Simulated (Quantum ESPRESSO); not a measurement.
# Moments of EuH3Pd from a parallel start, part 2 of 2

Does EuH3Pd keep a moment from a parallel start?

Quantum ESPRESSO 7.5; PBE with U = 4.8 eV on Eu f (atomic projectors); plane waves with SSSP 1.3 efficiency PBE potentials, no spin-orbit coupling.

So far, absolute magnetization (μB): step 2 (run 1 (ferro +)) 7.15.

## (3) Run 2 (no spin polarisation)

pw.in reads:

```
&CONTROL
  calculation = 'scf'
  prefix = 'pwscf'
  outdir = './tmp'
  pseudo_dir = './pseudo'
  disk_io = 'nowf'
  tprnfor = .true.
  tstress = .true.
/
&SYSTEM
  ibrav = 0
  nat = 5
  ntyp = 3
  ecutwfc = 60
  ecutrho = 480
  nbnd = 28
  occupations = 'smearing'
  smearing = 'fd'
  degauss = 0.00734986
/
&ELECTRONS
  conv_thr = 1d-08
  electron_maxstep = 150
  mixing_beta = 0.3
/
ATOMIC_SPECIES
Eu    151.9640 Eu.paw.z_17.atompaw.wentzcovitch.v1.2.upf
H       1.0080 H.pbe-rrkjus_psl.1.0.0.UPF
Pd    106.4200 Pd_ONCV_PBE-1.0.oncvpsp.upf
CELL_PARAMETERS angstrom
   3.8001000000    0.0000000000    0.0000000000
   0.0000000000    3.8001000000    0.0000000000
   0.0000000000    0.0000000000    3.8001000000
ATOMIC_POSITIONS crystal
Eu      0.5000000000    0.5000000000    0.5000000000
H       0.5000000000    0.0000000000    0.0000000000
H       0.0000000000    0.5000000000    0.0000000000
H       0.0000000000    0.0000000000    0.5000000000
Pd      0.0000000000    0.0000000000    0.0000000000
K_POINTS automatic
8 8 8 0 0 0
HUBBARD {atomic}
U Eu-4f 4.8000
```

The run is started by

```
> OMP_NUM_THREADS=1 mpirun -n 2 pw.x -nk 2 -in pw.in > pw.out
```

Log:

```text
[banner, memory and clock lines left out]
Program PWSCF v.7.5 starts

     file Eu.paw.z_17.atompaw.wentzcovitch.v1.2.upf: wavefunction(s)  6S 0P 5D 0D 4F 0F renormalized
     Message from routine setup:
     using ibrav=0 with symmetry is DISCOURAGED, use correct ibrav instead

     bravais-lattice index     =            0
     lattice parameter (alat)  =       7.1811  a.u.
     unit-cell volume          =     370.3238 (a.u.)^3
     number of atoms/cell      =            5
     number of atomic types    =            3
     number of electrons       =        38.00
     number of Kohn-Sham states=           28
     kinetic-energy cutoff     =      60.0000  Ry
     charge density cutoff     =     480.0000  Ry
     scf convergence threshold =      1.0E-08
     mixing beta               =       0.3000
     number of iterations used =            8  plain     mixing
     Exchange-correlation= PBE
                           (   1   4   3   4   0   0   0)
     Hubbard projectors: atomic
     Hubbard parameters of DFT+U (Dudarev formulation) in eV:
     U(Eu-4f) =  4.8000

     Internal variables: lda_plus_u =T, lda_plus_u_kind = 0

     Internal variables: orbital_resolved =F, hub_pot_fix =F, apply_U = F

     celldm(1)=   7.181148  celldm(2)=   0.000000  celldm(3)=   0.000000
     celldm(4)=   0.000000  celldm(5)=   0.000000  celldm(6)=   0.000000

     crystal axes: (cart. coord. in units of alat)
               a(1) = (   1.000000   0.000000   0.000000 )
               a(2) = (   0.000000   1.000000   0.000000 )
               a(3) = (   0.000000   0.000000   1.000000 )

     reciprocal axes: (cart. coord. in units 2 pi/alat)
               b(1) = (  1.000000  0.000000  0.000000 )
               b(2) = (  0.000000  1.000000  0.000000 )
               b(3) = (  0.000000  0.000000  1.000000 )

     PseudoPot. # 1 for Eu read from file:
     Eu.paw.z_17.atompaw.wentzcovitch.v1.2.upf
     Pseudo is Projector augmented-wave + core cor, Zval = 17.0

     PseudoPot. # 2 for H  read from file:
     H.pbe-rrkjus_psl.1.0.0.UPF
     Pseudo is Ultrasoft, Zval =  1.0

     PseudoPot. # 3 for Pd read from file:
     Pd_ONCV_PBE-1.0.oncvpsp.upf
     Pseudo is Norm-conserving, Zval = 18.0

     atomic species   valence    mass     pseudopotential
     Eu               17.00   151.96400     Eu( 1.00)
     H                 1.00     1.00800     H ( 1.00)
     Pd               18.00   106.42000     Pd( 1.00)

     48 Sym. Ops., with inversion, found

   Cartesian axes

     site n.     atom                  positions (alat units)
         1        Eu     tau(   1) = (   0.5000000   0.5000000   0.5000000  )
         2        H      tau(   2) = (   0.5000000   0.0000000   0.0000000  )
         3        H      tau(   3) = (   0.0000000   0.5000000   0.0000000  )
         4        H      tau(   4) = (   0.0000000   0.0000000   0.5000000  )
         5        Pd     tau(   5) = (   0.0000000   0.0000000   0.0000000  )

     number of k points=    35  Fermi-Dirac smearing, width (Ry)=  0.0073
                       cart. coord. in units 2pi/alat
        k(    1) = (   0.0000000   0.0000000   0.0000000), wk =   0.0039062
        k(    2) = (   0.0000000   0.0000000   0.1250000), wk =   0.0234375
        k(    3) = (   0.0000000   0.0000000   0.2500000), wk =   0.0234375
        k(    4) = (   0.0000000   0.0000000   0.3750000), wk =   0.0234375
        k(    5) = (   0.0000000   0.0000000  -0.5000000), wk =   0.0117188
        [... 30 further k-points ...]

     Dense  grid:    65795 G-vectors     FFT dimensions: (  54,  54,  54)

     Smooth grid:    23127 G-vectors     FFT dimensions: (  36,  36,  36)

     Initial potential from superposition of free atoms

     starting charge      37.9949, renormalised to      38.0000

     STARTING HUBBARD OCCUPATIONS:

     =================== HUBBARD OCCUPATIONS ===================
     ------------------------ ATOM    1 ------------------------
     Tr[ns(  1)] =   6.00000
     [... lines left out ...]
     Number of occupied Hubbard levels =    6.0000

     Atomic wfc used for Hubbard projectors are NOT orthogonalized

     Starting wfcs are   45 randomized atomic wfcs
     Checking if some PAW data can be deallocated...

     Self-consistent Calculation

     iteration #  1     ecut=    60.00 Ry     beta= 0.30
     Davidson diagonalization with overlap
     ethr =  1.00E-02,  avg # of iterations =  2.5

     =================== HUBBARD OCCUPATIONS ===================
     ------------------------ ATOM    1 ------------------------
     Tr[ns(  1)] =   7.12633
     [... lines left out ...]
     Number of occupied Hubbard levels =    7.1263

     Threshold (ethr) on eigenvalues was too large:
     Diagonalizing with lowered threshold

     Davidson diagonalization with overlap
     ethr =  9.76E-04,  avg # of iterations =  2.8

     total energy              =    -898.23592130 Ry
     estimated scf accuracy    <       0.32218658 Ry

     iteration #  2     ecut=    60.00 Ry     beta= 0.30
     Davidson diagonalization with overlap
     ethr =  8.48E-04,  avg # of iterations =  3.0

     total energy              =    -898.19365572 Ry
     estimated scf accuracy    <       1.94355646 Ry

     [... further iterations left out ...]

     iteration # 21     ecut=    60.00 Ry     beta= 0.30
     Davidson diagonalization with overlap
     ethr =  2.55E-09,  avg # of iterations =  1.0

     total energy              =    -898.33177902 Ry
     estimated scf accuracy    <       0.00000031 Ry

     iteration # 22     ecut=    60.00 Ry     beta= 0.30
     Davidson diagonalization with overlap
     ethr =  8.08E-10,  avg # of iterations =  1.3

     End of self-consistent calculation

     =================== HUBBARD OCCUPATIONS ===================
     ------------------------ ATOM    1 ------------------------
     Tr[ns(  1)] =   6.66160
     [... lines left out ...]
     Number of occupied Hubbard levels =    6.6616
     [... lines left out ...]
     the Fermi energy is    13.9743 ev

!    total energy              =    -898.33177906 Ry
     estimated scf accuracy    <          4.3E-09 Ry
     smearing contrib. (-TS)   =      -0.06705282 Ry
     internal energy E=F+TS    =    -898.26472623 Ry

     The total energy is F=E-TS. E is the sum of the following terms:
     one-electron contribution =    -188.96312469 Ry
     hartree contribution      =     116.82773488 Ry
     xc contribution           =     -47.19779297 Ry
     ewald contribution        =    -321.93083837 Ry
     Hubbard energy            =       0.61585562 Ry
     one-center paw contrib.   =    -457.61656071 Ry

     convergence has been achieved in  22 iterations

     Forces acting on atoms (cartesian axes, Ry/au):

     atom    1 type  1   force =     0.00000000    0.00000000    0.00000000
     atom    2 type  2   force =     0.00000000    0.00000000    0.00000000
     atom    3 type  2   force =     0.00000000    0.00000000    0.00000000
     atom    4 type  2   force =     0.00000000    0.00000000    0.00000000
     atom    5 type  3   force =     0.00000000    0.00000000    0.00000000

     Total force =     0.000000     Total SCF correction =     0.000000

     Computing stress (Cartesian axis) and pressure

          total   stress  (Ry/bohr**3)                   (kbar)     P=      -25.51
  -0.00017341   0.00000000   0.00000000          -25.51        0.00        0.00
   0.00000000  -0.00017341   0.00000000            0.00      -25.51        0.00
   0.00000000   0.00000000  -0.00017341            0.00        0.00      -25.51
```

Wall time 85 s (2 MPI ranks of Arm Neoverse V1, shared host); peak memory 0.79 GiB; 2.8 min of CPU time.

Numbers from this step:

```
smearing term TS : 0.9123 eV
pressure         : -2.551 GPa
final state      : non-magnetic (no spin polarisation)
```

## (4) Energies of the orders

An order is kept where moments of 0.15 μB or more survive with the typed signs; meshes match where a doubled cell samples the same k points as the first cell.

Orders:

```
               start    final state  typed order kept  energy over the lowest (meV a seeded atom)  largest site moment (μB)  net moment (μB a cell of the first run)  mesh matched  CPU time (s)
             ferro +  ferromagnetic               yes                                           0                     6.763                                    7.066           yes           225
no spin polarisation   non-magnetic                 -                                       14689                         0                                        0           yes         168.9
```

## (5) Occupations of the corrected shells in the lowest state

Occupations of the Hubbard shells:

```
block  type  shell  spin  electrons                         occupation numbers
    1    Eu     4f    up      6.914  0.982 0.987 0.987 0.987 0.990 0.990 0.990
    1    Eu     4f  down     0.0152  0.001 0.001 0.001 0.002 0.003 0.003 0.003
```

## (6) Outcome

```json
{
  "state found": "ferromagnetic (from ferro +)",
  "largest site moment": "6.76 μB",
  "state without moments (under the same U)": "14689 meV a seeded atom higher"
}
```

**Reading.** Under a U the spinless run pays the Hubbard penalty of a partly filled shell, so its energy overstates what forming the moments gains. No opposed start was run, so this says nothing of the order that the crystal takes. The 4f shell is half filled, so the spin-only picture is fair. Energies are free energies at an electronic temperature of 1160 K, which lowers moments and differences where the moments are itinerant. In another run degenerate orbitals of a corrected shell are partly filled, so under the U its energy may be too high.

[Logs and program files are shortened in this print: banners, set-up blocks, solver, clock and traceback lines can be left out without a mark of their own.]

[Logs are printed without paths, hosts, clocks, repeated set-up lines and the standing remarks that a program may print on its own settings, such as how far it seeks lower states.]

[Hosts, paths, dates, database ids (printed as entryN), source tags and the programs' standing remarks are cut or masked in the printed files.]

[Where a cell is said to come from a database of computed structures, the database is the Materials Project.]
